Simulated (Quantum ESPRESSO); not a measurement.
# BeS: the gap against the share of exact exchange, part 2 of 3

Aim: the gap of BeS for a series of mixing parameters, and the slope.

Quantum ESPRESSO 7.5; DFT PBE, scalar-relativistic, plane waves, PseudoDojo norm-conserving pseudopotentials, table sr-pbe-0.4.1-standard (the session's first sound run).

So far, gap on the ground-state mesh (eV): step 2 (ground state) 3.11.

The database entry behind the starting cell differs from later determinations by our own check (0.1 to 0.3 % short, probably kX units), so it need not match the best structure at ambient conditions.

## 3. Hybrid run, α = 0.01

A share α of the semilocal exchange (in the screened form, of its short-range part) is replaced by exact exchange; cell, mesh and files are the same in all hybrid runs, which are listed by α.

This step: DFT PBE0-type hybrid, scalar-relativistic, plane waves, PseudoDojo norm-conserving pseudopotentials, table sr-pbe-0.4.1-standard (Quantum ESPRESSO 7.5).

Input file scf.in:

```
 &control
    calculation='scf',
    prefix='x',
    outdir='./tmp',
    pseudo_dir='./pseudo',
    tprnfor=.false.,
    tstress=.false.,
 /
 &system
    ibrav=0,
    nat=2,
    ntyp=2,
    ecutwfc=88.0,
    input_dft='pbe0',
    occupations='fixed',
    nbnd=7,
    nqx1=4,
    nqx2=4,
    nqx3=4,
    ecutfock=132,
    exx_fraction=0.01,
 /
 &electrons
    conv_thr=1.0d-08,
    mixing_beta=0.7,
    electron_maxstep=100,
 /
ATOMIC_SPECIES
 Be      9.0122  Be.upf
 S      32.0600  S.upf
CELL_PARAMETERS angstrom
     0.000000000    2.425000000    2.425000000
     2.425000000    0.000000000    2.425000000
     2.425000000    2.425000000    0.000000000
ATOMIC_POSITIONS crystal
 Be     0.000000000   0.000000000   0.000000000
 S      0.750000000   0.750000000   0.750000000
K_POINTS automatic
 4 4 4 0 0 0
```

The run is started by

```bash
$ OMP_NUM_THREADS=1 mpirun -n 4 pw.x -nk 4 -in scf.in > scf.out
```

Log:

```text
[banner, memory and clock lines left out]
Program PWSCF v.7.5

     IMPORTANT: XC functional enforced from input :
     Exchange-correlation= PBE0
                           (   6   4   8   4   0   0   0)
     EXX-fraction              =        0.25
     Any further DFT definition will be discarded
     Please, verify this is what you really want

     EXX fraction changed:   0.01
     Message from routine setup :
     BEWARE: nonlinear core correction is not consistent with hybrid XC
     Message from routine setup:
     using ibrav=0 with symmetry is DISCOURAGED, use correct ibrav instead

     EXX: q-point mesh:     4    4    4
     EXX: setup a grid of 64 q-points centered on each k-point
     (k+q)-points:
   0.0000000   0.0000000   0.0000000         1    1
   0.1767767   0.1767767  -0.1767767         2    1
  -0.3535534  -0.3535534   0.3535534         3    1
  -0.1767767  -0.1767767   0.1767767         2   -1
   0.1767767  -0.1767767   0.1767767         2    4
   0.3535534   0.0000000  -0.0000000         4    1
  -0.1767767  -0.5303301   0.5303301         5    1
   0.0000000  -0.3535534   0.3535534         6    1
  -0.3535534   0.3535534  -0.3535534         3    4
  -0.1767767   0.5303301  -0.5303301         5    4
  -0.7071068  -0.0000000   0.0000000         7    1
   0.1767767  -0.5303301   0.5303301         5   -4
  -0.1767767   0.1767767  -0.1767767         2   -4
  -0.0000000   0.3535534  -0.3535534         6   -1
   0.1767767   0.5303301  -0.5303301         5   -1
  -0.3535534  -0.0000000   0.0000000         4   -1
[...]
0.5303301  -0.5303301   0.1767767         5   -9
   0.7071068  -0.3535534   0.0000000         8   -1
   0.1767767   0.5303301   0.5303301         5    2
  -0.3535534  -0.0000000  -0.3535534         6    6
  -0.0000000  -0.0000000  -0.3535534         4   -9
  -0.5303301  -0.5303301   0.1767767         5   12
  -0.3535534  -0.3535534   0.0000000         6  -11
  -0.1767767  -0.1767767  -0.1767767         2    2

     G-vector sticks info

     bravais-lattice index     =            0
     lattice parameter (alat)  =       6.4808  a.u.
     unit-cell volume          =     192.4695 (a.u.)^3
     number of atoms/cell      =            2
     number of atomic types    =            2
     number of electrons       =        10.00
     number of Kohn-Sham states=            7
     kinetic-energy cutoff     =      88.0000  Ry
     charge density cutoff     =     352.0000  Ry
     cutoff for Fock operator  =     132.0000  Ry
     scf convergence threshold =      1.0E-08
     mixing beta               =       0.7000
     number of iterations used =            8  plain     mixing
     Exchange-correlation= PBE0
                           (   6   4   8   4   0   0   0)
     EXX-fraction              =        0.01

     celldm(1)=   6.480755  celldm(2)=   0.000000  celldm(3)=   0.000000
     celldm(4)=   0.000000  celldm(5)=   0.000000  celldm(6)=   0.000000

     crystal axes: (cart. coord. in units of alat)
               a(1) = (   0.000000   0.707107   0.707107 )
               a(2) = (   0.707107   0.000000   0.707107 )
               a(3) = (   0.707107   0.707107   0.000000 )

     reciprocal axes: (cart. coord. in units 2 pi/alat)
               b(1) = ( -0.707107  0.707107  0.707107 )
               b(2) = (  0.707107 -0.707107  0.707107 )
               b(3) = (  0.707107  0.707107 -0.707107 )

     PseudoPot. # 1 for Be read from file:
     ./pseudo/Be.upf
     Pseudo is Norm-conserving, Zval =  4.0
     Using radial grid of 1358 points,  4 beta functions with:
                l(1) =   0
                l(2) =   0
                l(3) =   1
                l(4) =   1

     PseudoPot. # 2 for S  read from file:
     ./pseudo/S.upf
     Pseudo is Norm-conserving + core correction, Zval =  6.0
     Using radial grid of 1146 points,  6 beta functions with:
                l(1) =   0
                l(2) =   0
                l(3) =   1
                l(4) =   1
                l(5) =   2
                l(6) =   2

     atomic species   valence    mass     pseudopotential
     Be                4.00     9.01220     Be( 1.00)
     S                 6.00    32.06000     S ( 1.00)

     24 Sym. Ops. (no inversion) found

   Cartesian axes

     site n.     atom                  positions (alat units)
         1        Be     tau(   1) = (   0.0000000   0.0000000   0.0000000  )
         2        S      tau(   2) = (   1.0606602   1.0606602   1.0606602  )

     number of k points=     8
                       cart. coord. in units 2pi/alat
        k(    1) = (   0.0000000   0.0000000   0.0000000), wk =   0.0312500
        k(    2) = (   0.1767767   0.1767767  -0.1767767), wk =   0.2500000
        k(    3) = (  -0.3535534  -0.3535534   0.3535534), wk =   0.1250000
        k(    4) = (   0.3535534   0.0000000   0.0000000), wk =   0.1875000
        k(    5) = (  -0.1767767  -0.5303301   0.5303301), wk =   0.7500000
        k(    6) = (   0.0000000  -0.3535534   0.3535534), wk =   0.3750000
        k(    7) = (  -0.7071068   0.0000000   0.0000000), wk =   0.0937500
        k(    8) = (  -0.7071068   0.3535534   0.0000000), wk =   0.1875000

     Dense  grid:    21595 G-vectors     FFT dimensions: (  40,  40,  40)

     EXX: ACE will be initialized later

     Initial potential from superposition of free atoms

     starting charge       9.9998, renormalised to      10.0000
     Starting wfcs are    6 randomized atomic wfcs +    1 random wfcs

     per-process dynamical memory:    18.9 Mb

     Self-consistent Calculation

     iteration #  1     ecut=    88.00 Ry     beta= 0.70
     Davidson diagonalization with overlap
     ethr =  1.00E-02,  avg # of iterations =  5.6

     Threshold (ethr) on eigenvalues was too large:
     Diagonalizing with lowered threshold

     Davidson diagonalization with overlap
     ethr =  4.66E-04,  avg # of iterations =  2.9

     total energy              =     -50.13198141 Ry
     estimated scf accuracy    <       0.04639478 Ry

     iteration #  2     ecut=    88.00 Ry     beta= 0.70
     Davidson diagonalization with overlap
     ethr =  4.64E-04,  avg # of iterations =  1.9

     total energy              =     -50.13618619 Ry
     estimated scf accuracy    <       0.00290707 Ry

     iteration #  3     ecut=    88.00 Ry     beta= 0.70
     Davidson diagonalization with overlap
     ethr =  2.91E-05,  avg # of iterations =  4.4

     total energy              =     -50.13666619 Ry
     estimated scf accuracy    <       0.00019976 Ry

     iteration #  4     ecut=    88.00 Ry     beta= 0.70
     Davidson diagonalization with overlap
     ethr =  2.00E-06,  avg # of iterations =  3.5

     total energy              =     -50.13668993 Ry
     estimated scf accuracy    <       0.00000812 Ry

     iteration #  5     ecut=    88.00 Ry     beta= 0.70
     Davidson diagonalization with overlap
     ethr =  8.12E-08,  avg # of iterations =  2.1

     total energy              =     -50.13669193 Ry
     estimated scf accuracy    <       0.00000132 Ry

     iteration #  6     ecut=    88.00 Ry     beta= 0.70
     Davidson diagonalization with overlap
     ethr =  1.32E-08,  avg # of iterations =  2.4

     total energy              =     -50.13669231 Ry
     estimated scf accuracy    <       0.00000022 Ry

     iteration #  7     ecut=    88.00 Ry     beta= 0.70
     Davidson diagonalization with overlap
     ethr =  2.23E-09,  avg # of iterations =  2.0

     End of self-consistent calculation

          k = 0.0000 0.0000 0.0000 (  2733 PWs)   bands (ev):

   -93.4244  -8.1339   5.5568   5.5568   5.5568  11.2072  11.4407

          k = 0.1768 0.1768-0.1768 (  2689 PWs)   bands (ev):

   -93.4243  -7.4682   2.2506   4.9596   4.9596  11.1014  12.1045

          k =-0.3536-0.3536 0.3536 (  2692 PWs)   bands (ev):

   -93.4243  -6.5234  -0.2336   4.5218   4.5218  11.0252  12.0926

          k = 0.3536 0.0000 0.0000 (  2682 PWs)   bands (ev):

   -93.4243  -7.2468   2.8204   3.9431   3.9431   9.9947  12.1463

          k =-0.1768-0.5303 0.5303 (  2686 PWs)   bands (ev):

   -93.4243  -6.2874   0.6585   2.6460   3.5927  10.2820  13.3055

          k = 0.0000-0.3536 0.3536 (  2676 PWs)   bands (ev):

   -93.4243  -6.6158   1.1369   2.4617   4.4402  11.4069  13.3830

          k =-0.7071 0.0000 0.0000 (  2698 PWs)   bands (ev):

   -93.4243  -5.9809   0.5373   2.9133   2.9133   8.6578  10.4610

          k =-0.7071 0.3536 0.0000 (  2656 PWs)   bands (ev):

   -93.4243  -5.9258   1.3036   1.6861   2.2076  12.0110  14.3850

     highest occupied, lowest unoccupied level (ev):     5.5568    8.6578

!    total energy              =     -50.13669234 Ry
     estimated scf accuracy    <          2.6E-09 Ry

     convergence has been achieved in   7 iterations

     Using ACE for calculation of exact exchange

     EXX grid:     4957 G-vectors     FFT dimensions: (  24,  24,  24)
     ACE projected onto     7 (nbndproj) and applied to     7 (nbnd) bands

     EXX: now go back to refine exchange calculation

     per-process dynamical memory:   123.9 Mb

     Self-consistent Calculation

     iteration #  1     ecut=    88.00 Ry     beta= 0.70
     Davidson diagonalization with overlap
     ethr =  2.23E-09,  avg # of iterations =  4.5

     total energy              =     -50.12125462 Ry
     estimated scf accuracy    <       0.00000045 Ry

     iteration #  2     ecut=    88.00 Ry     beta= 0.70
     Davidson diagonalization with overlap
     ethr =  4.54E-09,  avg # of iterations =  2.0

     total energy              =     -50.12125466 Ry
     estimated scf accuracy    <       0.00000004 Ry

     iteration #  3     ecut=    88.00 Ry     beta= 0.70
     Davidson diagonalization with overlap
     ethr =  3.54E-10,  avg # of iterations =  2.0

     End of self-consistent calculation

          k = 0.0000 0.0000 0.0000 (  2733 PWs)   bands (ev):

   -93.6199  -8.2305   5.5174   5.5174   5.5174  11.2451  11.4795

          k = 0.1768 0.1768-0.1768 (  2689 PWs)   bands (ev):

   -93.6198  -7.5618   2.1977   4.9180   4.9180  11.1379  12.1450

          k =-0.3536-0.3536 0.3536 (  2692 PWs)   bands (ev):

   -93.6198  -6.6123  -0.2995   4.4782   4.4782  11.0618  12.1314

          k = 0.3536 0.0000 0.0000 (  2682 PWs)   bands (ev):

   -93.6197  -7.3396   2.7697   3.8974   3.8974  10.0267  12.1829

          k =-0.1768-0.5303 0.5303 (  2686 PWs)   bands (ev):

   -93.6197  -6.3755   0.5971   2.5947   3.5452  10.3137  13.3452

          k = 0.0000-0.3536 0.3536 (  2676 PWs)   bands (ev):

   -93.6197  -6.7055   1.0783   2.4094   4.3964  11.4429  13.4286

          k =-0.7071 0.0000 0.0000 (  2698 PWs)   bands (ev):

   -93.6198  -6.0671   0.4742   2.8626   2.8626   8.6842  10.4930

          k =-0.7071 0.3536 0.0000 (  2656 PWs)   bands (ev):

   -93.6197  -6.0121   1.2440   1.6305   2.1557  12.0445  14.4343

     highest occupied, lowest unoccupied level (ev):     5.5174    8.6842

!    total energy              =     -50.12125466 Ry
     estimated scf accuracy    <          2.3E-09 Ry

     convergence has been achieved in   3 iterations

     Using ACE for calculation of exact exchange
     ACE projected onto     7 (nbndproj) and applied to     7 (nbnd) bands

     total energy              =     -50.12125468 Ry
     Harris-Foulkes estimate   =     -50.12125468 Ry
     est. exchange err (dexx)  =       0.00000002 Ry
     - averaged Fock potential =       0.17762400 Ry
     + Fock energy (ACE)       =      -0.08881426 Ry

     EXX: now go back to refine exchange calculation

     per-process dynamical memory:   121.4 Mb

     Self-consistent Calculation

     iteration #  1     ecut=    88.00 Ry     beta= 0.70
     Davidson diagonalization with overlap
     ethr =  3.54E-10,  avg # of iterations =  1.1

     Threshold (ethr) on eigenvalues was too large:
     Diagonalizing with lowered threshold

     Davidson diagonalization with overlap
     ethr =  4.11E-12,  avg # of iterations =  2.4

     End of self-consistent calculation

          k = 0.0000 0.0000 0.0000 (  2733 PWs)   bands (ev):

   -93.6197  -8.2306   5.5173   5.5173   5.5173  11.2451  11.4796

          k = 0.1768 0.1768-0.1768 (  2689 PWs)   bands (ev):

   -93.6196  -7.5619   2.1976   4.9179   4.9179  11.1380  12.1450

          k =-0.3536-0.3536 0.3536 (  2692 PWs)   bands (ev):

   -93.6196  -6.6124  -0.2995   4.4781   4.4781  11.0618  12.1315

          k = 0.3536 0.0000 0.0000 (  2682 PWs)   bands (ev):

   -93.6195  -7.3396   2.7696   3.8974   3.8974  10.0268  12.1829

          k =-0.1768-0.5303 0.5303 (  2686 PWs)   bands (ev):

   -93.6195  -6.3756   0.5970   2.5946   3.5451  10.3137  13.3451

          k = 0.0000-0.3536 0.3536 (  2676 PWs)   bands (ev):

   -93.6195  -6.7056   1.0783   2.4093   4.3963  11.4429  13.4286

          k =-0.7071 0.0000 0.0000 (  2698 PWs)   bands (ev):

   -93.6196  -6.0672   0.4742   2.8625   2.8625   8.6843  10.4930

          k =-0.7071 0.3536 0.0000 (  2656 PWs)   bands (ev):

   -93.6195  -6.0123   1.2440   1.6304   2.1557  12.0445  14.4342

     highest occupied, lowest unoccupied level (ev):     5.5173    8.6843

!    total energy              =     -50.12125468 Ry
     estimated scf accuracy    <          5.5E-10 Ry

     convergence has been achieved in   1 iterations

     Using ACE for calculation of exact exchange
     ACE projected onto     7 (nbndproj) and applied to     7 (nbnd) bands

!!   total energy              =     -50.12125468 Ry
     Harris-Foulkes estimate   =     -50.12125468 Ry
     est. exchange err (dexx)  =          5.9E-12 Ry
     - averaged Fock potential =       0.17762876 Ry
     + Fock energy (ACE)       =      -0.08881450 Ry

     EXX self-consistency reached

     XML data file, charge density, pseudopotentials, collected wavefunctions
```

Run time: 7.6 s. Hardware: 4 MPI ranks of Intel Xeon Platinum 8488C (Sapphire Rapids), shared host; peak memory 0.16 GiB.

Numbers from this step:

| Item | Value |
| --- | --- |
| free energy | -681.9344 eV |
| energy per atom | -340.9672 eV |
| gap on the mesh of this run | 3.167 eV |

At α = 0.01 the gap is 3.167 eV.

## 4. Hybrid run, α = 0.05

The geometry of step 3 again, with the exact exchange changed.

Edit scf.in of step 3 so:

```diff
@@ -20,3 +20,3 @@
     ecutfock=132,
-    exx_fraction=0.01,
+    exx_fraction=0.05,
  /
```

Log:

```text
[banner, memory and clock lines left out]
Program PWSCF v.7.5

     IMPORTANT: XC functional enforced from input :
     Exchange-correlation= PBE0
                           (   6   4   8   4   0   0   0)
     EXX-fraction              =        0.25
     Any further DFT definition will be discarded
     Please, verify this is what you really want

     EXX fraction changed:   0.05
     Message from routine setup :
     BEWARE: nonlinear core correction is not consistent with hybrid XC
[...]
estimated scf accuracy    <          1.2E-09 Ry

     convergence has been achieved in   1 iterations

     Using ACE for calculation of exact exchange
     ACE projected onto     7 (nbndproj) and applied to     7 (nbnd) bands

!!   total energy              =     -50.05957667 Ry
     Harris-Foulkes estimate   =     -50.05957667 Ry
     est. exchange err (dexx)  =          9.7E-10 Ry
     - averaged Fock potential =       0.88833619 Ry
     + Fock energy (ACE)       =      -0.44416777 Ry

     EXX self-consistency reached

     XML data file, charge density, pseudopotentials, collected wavefunctions
```

The job ended after 9.3 s (4 MPI ranks; peak memory 0.16 GiB; 36 s of CPU time).

At α = 0.05 the gap is 3.432 eV, +265 meV from α = 0.01.

## 5. Hybrid run, α = 0.1

Against step 4, at the same geometry, the exact exchange changes.

Edit scf.in of step 4 so:

```diff
@@ -20,3 +20,3 @@
     ecutfock=132,
-    exx_fraction=0.05,
+    exx_fraction=0.1,
  /
```

Log:

```text
[banner, memory and clock lines left out]
Program PWSCF v.7.5

     IMPORTANT: XC functional enforced from input :
     Exchange-correlation= PBE0
                           (   6   4   8   4   0   0   0)
     EXX-fraction              =        0.25
     Any further DFT definition will be discarded
     Please, verify this is what you really want

     EXX fraction changed:   0.10
     Message from routine setup :
     BEWARE: nonlinear core correction is not consistent with hybrid XC
[...]
estimated scf accuracy    <          2.7E-09 Ry

     convergence has been achieved in   1 iterations

     Using ACE for calculation of exact exchange
     ACE projected onto     7 (nbndproj) and applied to     7 (nbnd) bands

!!   total energy              =     -49.98263992 Ry
     Harris-Foulkes estimate   =     -49.98263992 Ry
     est. exchange err (dexx)  =          6.9E-09 Ry
     - averaged Fock potential =       1.77713536 Ry
     + Fock energy (ACE)       =      -0.88857125 Ry

     EXX self-consistency reached

     XML data file, charge density, pseudopotentials, collected wavefunctions
```

It took 9.5 s on 4 MPI ranks; peak memory 0.16 GiB.

At α = 0.1 the gap is 3.765 eV, +334 meV from α = 0.05.

## 6. Hybrid run, α = 0.15

The geometry of step 5 again, with the exact exchange changed.

Edit scf.in of step 5 so:

```diff
@@ -20,3 +20,3 @@
     ecutfock=132,
-    exx_fraction=0.1,
+    exx_fraction=0.15,
  /
```

Log:

```text
[banner, memory and clock lines left out]
Program PWSCF v.7.5

     IMPORTANT: XC functional enforced from input :
     Exchange-correlation= PBE0
                           (   6   4   8   4   0   0   0)
     EXX-fraction              =        0.25
     Any further DFT definition will be discarded
     Please, verify this is what you really want

     EXX fraction changed:   0.15
     Message from routine setup :
     BEWARE: nonlinear core correction is not consistent with hybrid XC
[...]
estimated scf accuracy    <          6.6E-10 Ry

     convergence has been achieved in   1 iterations

     Using ACE for calculation of exact exchange
     ACE projected onto     7 (nbndproj) and applied to     7 (nbnd) bands

!!   total energy              =     -49.90587778 Ry
     Harris-Foulkes estimate   =     -49.90587778 Ry
     est. exchange err (dexx)  =          4.8E-09 Ry
     - averaged Fock potential =       2.66638341 Ry
     + Fock energy (ACE)       =      -1.33319100 Ry

     EXX self-consistency reached

     XML data file, charge density, pseudopotentials, collected wavefunctions
```

Run time: 11 s. Hardware: 4 MPI ranks; peak memory 0.16 GiB; 43 s of CPU time.

At α = 0.15 the gap is 4.101 eV, +335 meV from α = 0.1.

## 7. Hybrid run, α = 0.2

The geometry of step 6 again, with the exact exchange changed.

Edit scf.in of step 6 so:

```diff
@@ -20,3 +20,3 @@
     ecutfock=132,
-    exx_fraction=0.15,
+    exx_fraction=0.2,
  /
```

Log:

```text
[banner, memory and clock lines left out]
Program PWSCF v.7.5

     IMPORTANT: XC functional enforced from input :
     Exchange-correlation= PBE0
                           (   6   4   8   4   0   0   0)
     EXX-fraction              =        0.25
     Any further DFT definition will be discarded
     Please, verify this is what you really want

     EXX fraction changed:   0.20
     Message from routine setup :
     BEWARE: nonlinear core correction is not consistent with hybrid XC
[...]
estimated scf accuracy    <          3.8E-10 Ry

     convergence has been achieved in   1 iterations

     Using ACE for calculation of exact exchange
     ACE projected onto     7 (nbndproj) and applied to     7 (nbnd) bands

!!   total energy              =     -49.82928613 Ry
     Harris-Foulkes estimate   =     -49.82928613 Ry
     est. exchange err (dexx)  =          3.2E-09 Ry
     - averaged Fock potential =       3.55605010 Ry
     + Fock energy (ACE)       =      -1.77802381 Ry

     EXX self-consistency reached

     XML data file, charge density, pseudopotentials, collected wavefunctions
```

Wall time 13 s (4 MPI ranks); peak memory 0.16 GiB; 51 s of CPU time.

At α = 0.2 the gap is 4.438 eV, +338 meV from α = 0.15.

(Part 2 of 3 ends here.)

[Launcher and loader lines and one remark on files are left out of these logs.]

[Logs are printed without paths, hosts, clocks, repeated set-up lines and the standing remarks that a program may print on its own settings, such as how far it seeks lower states.]

[Hosts, paths, dates, database ids (printed as entryN), source tags and the programs' standing remarks are cut or masked in the printed files.]
